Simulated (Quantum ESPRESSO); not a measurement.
# Monolayer Al2O3: surface electronic structure, part 7 of 8

Wanted: the bands by layer, the work function or ionisation potential, and valence spectra of monolayer Al2O3.

Quantum ESPRESSO 7.5; DFT, PBEsol, plane waves, ultrasoft GBRV pseudopotentials, scalar-relativistic (the session's first sound run).

So far. Step 2 (The crystal that the slab is cut from): At this level the gap is 4.77 eV on the k-mesh of the self-consistent run, which can miss the band edges. Step 7 (With LDA: self-consistent run): The value for the gap on the k-mesh stays at 4.83 eV, as in step 4 (changed since: LDA ultrasoft GBRV and potentials gbrv-LDA-1.5).

### Step 10. Constant-energy maps: self-consistent run

This step: DFT, PBEsol, plane waves, ultrasoft GBRV pseudopotentials, scalar-relativistic (Quantum ESPRESSO 7.5).

Analysers record intensity over the zone at fixed energy, so the same weights are taken on a square grid of wave vectors.

scf.in reads:

```
&control
  calculation = 'scf'
  prefix = 'pes'
  outdir = './tmp'
  pseudo_dir = './pp'
  tprnfor = .true.
/
&system
  ibrav = 0
  nat = 5
  ntyp = 2
  ecutwfc = 40.0
  ecutrho = 200.0
  occupations = 'smearing'
  nbnd = 20
  smearing = 'fd'
  degauss = 0.00147
/
&electrons
  conv_thr = 5e-09
  mixing_beta = 0.3
  electron_maxstep = 120
  mixing_mode = 'local-TF'
/
ATOMIC_SPECIES
O 15.9990 o_pbesol_v1.2.uspp.F.UPF
Al 26.9815 al_pbesol_v1.uspp.F.UPF
CELL_PARAMETERS angstrom
 2.884324830 0.000000000 0.000000000
 -1.442162410 2.497897410 0.000000000
 0.000000000 0.000000000 19.151435160
ATOMIC_POSITIONS crystal
O 0.333333330 0.666666670 0.607345220
Al 0.000000000 0.000000000 0.572262300
O 0.666666670 0.333333330 0.500000000
Al 0.000000000 0.000000000 0.427737700
O 0.333333330 0.666666670 0.392654780
K_POINTS automatic
12 12 1 0 0 0
```

Started as:

```console
OMP_NUM_THREADS=1 mpirun -n 8 pw.x -nk 8 -in scf.in > scf.out
```

Log:

```text
[banner, memory and clock lines left out]
Program PWSCF v.7.5 starts

          URL

     Message from routine setup:
     using ibrav=0 with symmetry is DISCOURAGED, use correct ibrav instead

     G-vector sticks info

     bravais-lattice index     =            0
     lattice parameter (alat)  =       5.4506  a.u.
     unit-cell volume          =     931.1437 (a.u.)^3
     number of atoms/cell      =            5
     number of atomic types    =            2
     number of electrons       =        24.00
     number of Kohn-Sham states=           20
     kinetic-energy cutoff     =      40.0000  Ry
     charge density cutoff     =     200.0000  Ry
     scf convergence threshold =      5.0E-09
     mixing beta               =       0.3000
     number of iterations used =            8  local-TF  mixing
     Exchange-correlation= SLA  PW   PSX  PSC
                           (   1   4  10   8   0   0   0)

     celldm(1)=   5.450584  celldm(2)=   0.000000  celldm(3)=   0.000000
     celldm(4)=   0.000000  celldm(5)=   0.000000  celldm(6)=   0.000000

     crystal axes: (cart. coord. in units of alat)
               a(1) = (   1.000000   0.000000   0.000000 )
               a(2) = (  -0.500000   0.866025   0.000000 )
               a(3) = (   0.000000   0.000000   6.639833 )

     reciprocal axes: (cart. coord. in units 2 pi/alat)
               b(1) = (  1.000000  0.577351 -0.000000 )
               b(2) = (  0.000000  1.154701  0.000000 )
               b(3) = (  0.000000 -0.000000  0.150606 )

     PseudoPot. # 1 for O  read from file:
     ./pp/o_pbesol_v1.2.uspp.F.UPF
     Pseudo is Ultrasoft + core correction, Zval =  6.0
     Generated by new atomic code, or converted to UPF format
     Using radial grid of  737 points,  5 beta functions with:
                l(1) =   0
                l(2) =   0
                l(3) =   1
                l(4) =   1
                l(5) =   2
     Q(r) pseudized with  8 coefficients,  rinner =    0.900   0.900   0.900
                                                       0.900   0.900

     PseudoPot. # 2 for Al read from file:
     ./pp/al_pbesol_v1.uspp.F.UPF
     Pseudo is Ultrasoft + core correction, Zval =  3.0
     Generated by new atomic code, or converted to UPF format
     Using radial grid of  893 points,  3 beta functions with:
                l(1) =   0
                l(2) =   1
                l(3) =   2
     Q(r) pseudized with  8 coefficients,  rinner =    0.900   0.900   0.900
                                                       0.900   0.900

     atomic species   valence    mass     pseudopotential
     O                 6.00    15.99900     O ( 1.00)
     Al                3.00    26.98150     Al( 1.00)

     12 Sym. Ops. (no inversion) found

   Cartesian axes

     site n.     atom                  positions (alat units)
         1        O      tau(   1) = (  -0.0000000   0.5773500   4.0326708  )
         2        Al     tau(   2) = (   0.0000000   0.0000000   3.7997261  )
         3        O      tau(   3) = (   0.5000000   0.2886750   3.3199165  )
         4        Al     tau(   4) = (   0.0000000   0.0000000   2.8401069  )
         5        O      tau(   5) = (  -0.0000000   0.5773500   2.6071622  )

     number of k points=    19  Fermi-Dirac smearing, width (Ry)=  0.0015
                       cart. coord. in units 2pi/alat
        k(    1) = (   0.0000000   0.0000000   0.0000000), wk =   0.0138889
        k(    2) = (   0.0000000   0.0962251   0.0000000), wk =   0.0833333
        k(    3) = (   0.0000000   0.1924502   0.0000000), wk =   0.0833333
        k(    4) = (   0.0000000   0.2886753   0.0000000), wk =   0.0833333
        k(    5) = (   0.0000000   0.3849004   0.0000000), wk =   0.0833333
        k(    6) = (   0.0000000   0.4811254   0.0000000), wk =   0.0833333
        k(    7) = (   0.0000000  -0.5773505   0.0000000), wk =   0.0416667
        k(    8) = (   0.0833333   0.1443376   0.0000000), wk =   0.0833333
        k(    9) = (   0.0833333   0.2405627   0.0000000), wk =   0.1666667
        k(   10) = (   0.0833333   0.3367878   0.0000000), wk =   0.1666667
        k(   11) = (   0.0833333   0.4330129   0.0000000), wk =   0.1666667
        k(   12) = (   0.0833333   0.5292380   0.0000000), wk =   0.1666667
        k(   13) = (   0.1666667   0.2886753   0.0000000), wk =   0.0833333
        k(   14) = (   0.1666667   0.3849004   0.0000000), wk =   0.1666667
        k(   15) = (   0.1666667   0.4811254   0.0000000), wk =   0.1666667
        k(   16) = (   0.1666667   0.5773505   0.0000000), wk =   0.0833333
        k(   17) = (   0.2500000   0.4330129   0.0000000), wk =   0.0833333
        k(   18) = (   0.2500000   0.5292380   0.0000000), wk =   0.1666667
        k(   19) = (   0.3333333   0.5773505   0.0000000), wk =   0.0277778

     Dense  grid:    44623 G-vectors     FFT dimensions: (  25,  25, 180)

     Smooth grid:    31549 G-vectors     FFT dimensions: (  24,  24, 150)

     Initial potential from superposition of free atoms

     starting charge      23.9953, renormalised to      24.0000

     negative rho (up, down):  1.397E-04 0.000E+00
     Starting wfcs are   20 randomized atomic wfcs

     per-process dynamical memory:    35.5 Mb

     Self-consistent Calculation

     iteration #  1     ecut=    40.00 Ry     beta= 0.30
     Davidson diagonalization with overlap
     ethr =  1.00E-02,  avg # of iterations =  6.8

     negative rho (up, down):  5.686E-07 0.000E+00

     total energy              =    -110.70678575 Ry
     estimated scf accuracy    <       1.05706803 Ry

     iteration #  2     ecut=    40.00 Ry     beta= 0.30
     Davidson diagonalization with overlap
     ethr =  4.40E-03,  avg # of iterations =  1.0

     total energy              =    -110.55530144 Ry
     estimated scf accuracy    <       0.42112282 Ry

     iteration #  3     ecut=    40.00 Ry     beta= 0.30
     Davidson diagonalization with overlap
     ethr =  1.75E-03,  avg # of iterations =  2.1

     total energy              =    -110.62186389 Ry
     estimated scf accuracy    <       0.02923690 Ry

     iteration #  4     ecut=    40.00 Ry     beta= 0.30
     Davidson diagonalization with overlap
     ethr =  1.22E-04,  avg # of iterations =  6.7

     negative rho (up, down):  3.844E-05 0.000E+00

     total energy              =    -110.62034813 Ry
     estimated scf accuracy    <       0.01046842 Ry

     iteration #  5     ecut=    40.00 Ry     beta= 0.30
     Davidson diagonalization with overlap
     ethr =  4.36E-05,  avg # of iterations =  3.7

     total energy              =    -110.61997262 Ry
[...]
total energy              =    -110.61861846 Ry
     estimated scf accuracy    <       0.00046991 Ry

     iteration # 13     ecut=    40.00 Ry     beta= 0.30
     Davidson diagonalization with overlap
     ethr =  1.47E-06,  avg # of iterations =  2.5

     negative rho (up, down):  4.247E-04 0.000E+00

     total energy              =    -110.61871264 Ry
     estimated scf accuracy    <       0.00000725 Ry

     iteration # 14     ecut=    40.00 Ry     beta= 0.30
     Davidson diagonalization with overlap
     ethr =  3.02E-08,  avg # of iterations =  3.5

     negative rho (up, down):  2.842E-04 0.000E+00

     total energy              =    -110.61872026 Ry
     estimated scf accuracy    <       0.00000483 Ry

     iteration # 15     ecut=    40.00 Ry     beta= 0.30
     Davidson diagonalization with overlap
     ethr =  2.01E-08,  avg # of iterations =  4.2

     negative rho (up, down):  3.123E-04 0.000E+00

     total energy              =    -110.61872286 Ry
     estimated scf accuracy    <       0.00000440 Ry

     iteration # 16     ecut=    40.00 Ry     beta= 0.30
     Davidson diagonalization with overlap
     ethr =  1.83E-08,  avg # of iterations =  1.0

     negative rho (up, down):  3.046E-04 0.000E+00

     total energy              =    -110.61871896 Ry
     estimated scf accuracy    <       0.00000684 Ry

     iteration # 17     ecut=    40.00 Ry     beta= 0.30
     Davidson diagonalization with overlap
     ethr =  1.83E-08,  avg # of iterations =  2.3

     negative rho (up, down):  2.967E-04 0.000E+00

     total energy              =    -110.61872108 Ry
     estimated scf accuracy    <       0.00000169 Ry

     iteration # 18     ecut=    40.00 Ry     beta= 0.30
     Davidson diagonalization with overlap
     ethr =  7.04E-09,  avg # of iterations =  1.3

     negative rho (up, down):  2.927E-04 0.000E+00

     total energy              =    -110.61872125 Ry
     estimated scf accuracy    <       0.00000016 Ry

     iteration # 19     ecut=    40.00 Ry     beta= 0.30
     Davidson diagonalization with overlap
     ethr =  6.80E-10,  avg # of iterations =  1.1

     negative rho (up, down):  2.973E-04 0.000E+00

     total energy              =    -110.61872118 Ry
     estimated scf accuracy    <       0.00000014 Ry

     iteration # 20     ecut=    40.00 Ry     beta= 0.30
     Davidson diagonalization with overlap
     ethr =  5.95E-10,  avg # of iterations =  2.0

     negative rho (up, down):  2.935E-04 0.000E+00

     total energy              =    -110.61872123 Ry
     estimated scf accuracy    <       0.00000002 Ry

     iteration # 21     ecut=    40.00 Ry     beta= 0.30
     Davidson diagonalization with overlap
     ethr =  6.86E-11,  avg # of iterations =  1.5

     negative rho (up, down):  2.983E-04 0.000E+00

     End of self-consistent calculation

          k = 0.0000 0.0000 0.0000 (  4045 PWs)   bands (ev):

   -22.1849 -21.0577 -19.8528  -8.4828  -5.5425  -4.9519  -4.9519  -4.6831
    -4.6831  -4.0579  -4.0579  -3.6989   1.3758   3.8497   4.0612   4.6589
     5.2080   5.7828   7.0106   8.3471

          k = 0.0000 0.0962 0.0000 (  4037 PWs)   bands (ev):

   -22.0983 -20.9921 -19.8197  -8.4326  -5.7994  -5.1117  -5.0686  -5.0493
    -4.7384  -4.2986  -4.0734  -3.5577   1.7885   4.0503   4.2832   4.8688
     5.4067   5.9702   7.1752   8.4567

          k = 0.0000 0.1925 0.0000 (  4015 PWs)   bands (ev):

   -21.8478 -20.8068 -19.7332  -8.3335  -6.5825  -5.7704  -5.6940  -5.2902
    -4.8854  -4.4702  -4.1336  -3.4497   2.6944   4.5647   4.8055   5.4452
     5.9465   6.5019   7.6129   8.6998

          k = 0.0000 0.2887 0.0000 (  3992 PWs)   bands (ev):

   -21.4634 -20.5374 -19.6314  -8.3835  -7.6320  -6.5012  -6.2655  -5.5793
    -5.0770  -4.3698  -4.2391  -3.5220   3.5751   5.1993   5.4458   6.2096
     6.6093   7.0943   7.9632   8.6199

          k = 0.0000 0.3849 0.0000 (  3980 PWs)   bands (ev):

   -21.0019 -20.2458 -19.5728  -8.7549  -8.6142  -7.2265  -6.2366  -5.8378
    -5.2591  -4.3575  -4.2020  -3.7587   4.0624   5.5433   5.8435   7.0096
     7.1640   7.7217   8.1217   8.9694

          k = 0.0000 0.4811 0.0000 (  3940 PWs)   bands (ev):

   -20.5620 -20.0152 -19.6071  -9.2983  -9.1744  -7.7240  -6.0127  -5.9055
    -5.3871  -4.4483  -4.0834  -4.0657   4.1911   5.4424   5.6811   7.4686
     8.0909   8.6487   8.9812   9.4900

          k = 0.0000-0.5774 0.0000 (  3892 PWs)   bands (ev):

   -20.3439 -19.9265 -19.6710  -9.5429  -9.3451  -7.9014  -6.0741  -5.6975
    -5.4329  -4.4821  -4.2714  -4.0142   4.2067   5.3569   5.5539   7.4174
     9.0225   9.3957   9.4006  10.3113

          k = 0.0833 0.1443 0.0000 (  4025 PWs)   bands (ev):

   -21.9297 -20.8665 -19.7598  -8.3559  -6.2801  -5.6301  -5.5673  -5.1401
    -4.8630  -4.4007  -4.1765  -3.4573   2.4432   4.4107   4.6525   5.2687
     5.7814   6.3385   7.4817   8.6376

          k = 0.0833 0.2406 0.0000 (  3996 PWs)   bands (ev):

[...]
6.4187   6.9631   7.8900   8.6755

          k = 0.0833 0.3368 0.0000 (  3980 PWs)   bands (ev):

[...]
6.9650   7.4176   8.0202   8.8046

          k = 0.0833 0.4330 0.0000 (  3969 PWs)   bands (ev):

[...]
7.5805   8.3836   8.3840   9.4131

          k = 0.0833 0.5292 0.0000 (  3939 PWs)   bands (ev):

[...]
8.7251   9.1814   9.4754   9.8922

          k = 0.1667 0.2887 0.0000 (  3975 PWs)   bands (ev):

[...]
6.9633   7.4422   7.9017   8.6778

          k = 0.1667 0.3849 0.0000 (  3981 PWs)   bands (ev):

[...]
7.3200   8.0233   8.5095   9.0434

          k = 0.1667 0.4811 0.0000 (  3966 PWs)   bands (ev):

[...]
8.2513   8.9287   9.3496   9.5179

          k = 0.1667 0.5774 0.0000 (  3960 PWs)   bands (ev):

   -20.2000 -19.8592 -19.6797  -9.3259  -9.0719  -7.6917  -6.9121  -6.5772
    -5.3965  -5.1772  -4.2721  -3.6375   5.1358   5.9034   6.4641   7.8317
     9.1560   9.4442   9.4901  10.0989

          k = 0.2500 0.4330 0.0000 (  3983 PWs)   bands (ev):

   -20.4302 -19.9392 -19.5864  -8.8580  -8.7964  -7.8293  -6.7514  -6.6828
    -5.6531  -5.3978  -4.0203  -3.6455   5.3800   6.3058   7.1198   7.6736
     7.8777   8.9804   9.1937   9.4415

          k = 0.2500 0.5292 0.0000 (  3976 PWs)   bands (ev):

   -20.1082 -19.8202 -19.6918  -9.1099  -8.7980  -7.6886  -7.1787  -7.1412
    -5.9819  -5.0333  -4.3150  -3.5234   5.7273   6.1021   7.0892   8.3717
     8.8349   9.2399   9.6153   9.8693

          k = 0.3333 0.5774 0.0000 (  3966 PWs)   bands (ev):

   -19.9035 -19.8156 -19.7775  -9.0805  -8.6300  -7.6911  -7.5000  -7.2889
    -6.3233  -4.7421  -4.5531  -3.4629   6.0224   6.0716   7.2817   9.0954
     9.1063   9.2150   9.4094   9.6182

     the Fermi energy is    -1.8248 ev

!    total energy              =    -110.61872122 Ry
     estimated scf accuracy    <          1.4E-09 Ry
     smearing contrib. (-TS)   =       0.00000000 Ry
     internal energy E=F+TS    =    -110.61872122 Ry

     The total energy is F=E-TS. E is the sum of the following terms:
     one-electron contribution =    -849.46094024 Ry
     hartree contribution      =     432.58731079 Ry
     xc contribution           =     -30.67079071 Ry
     ewald contribution        =     336.92569894 Ry

     convergence has been achieved in  21 iterations

     negative rho (up, down):  2.983E-04 0.000E+00

     Forces acting on atoms (cartesian axes, Ry/au):

     atom    1 type  1   force =    -0.00000000   -0.00000000    0.00011487
     atom    2 type  2   force =    -0.00000000   -0.00000000    0.00267981
     atom    3 type  1   force =     0.00000000    0.00000000    0.00000000
     atom    4 type  2   force =     0.00000000   -0.00000000   -0.00267981
     atom    5 type  1   force =     0.00000000    0.00000000   -0.00011487

     Total force =     0.003793     Total SCF correction =     0.000034

     XML data file, charge density, pseudopotentials, collected wavefunctions

                                        0.00s GPU  (     258 calls)
```

Run time: 12 s. Hardware: 8 MPI ranks of Arm Neoverse V2, shared host; 99 s of CPU time.

Numbers from this step:

```
free energy       : -1505.0444 eV
Fermi energy      : -1.825 eV
gap on the k-mesh : 4.825 eV
```

(Part 7 of 8 ends here.)

[Logs are printed without paths, hosts, clocks, repeated set-up lines and the standing remarks that a program may print on its own settings, such as how far it seeks lower states.]

[Hosts, paths, dates, database ids (printed as entryN), source tags and the programs' standing remarks are cut or masked in the printed files.]

[Maps of the electrostatic potential energy from the unnamed code leave out the sawtooth potential of an applied field or a dipole correction, so their vacuum need not be flat; work functions include it.]
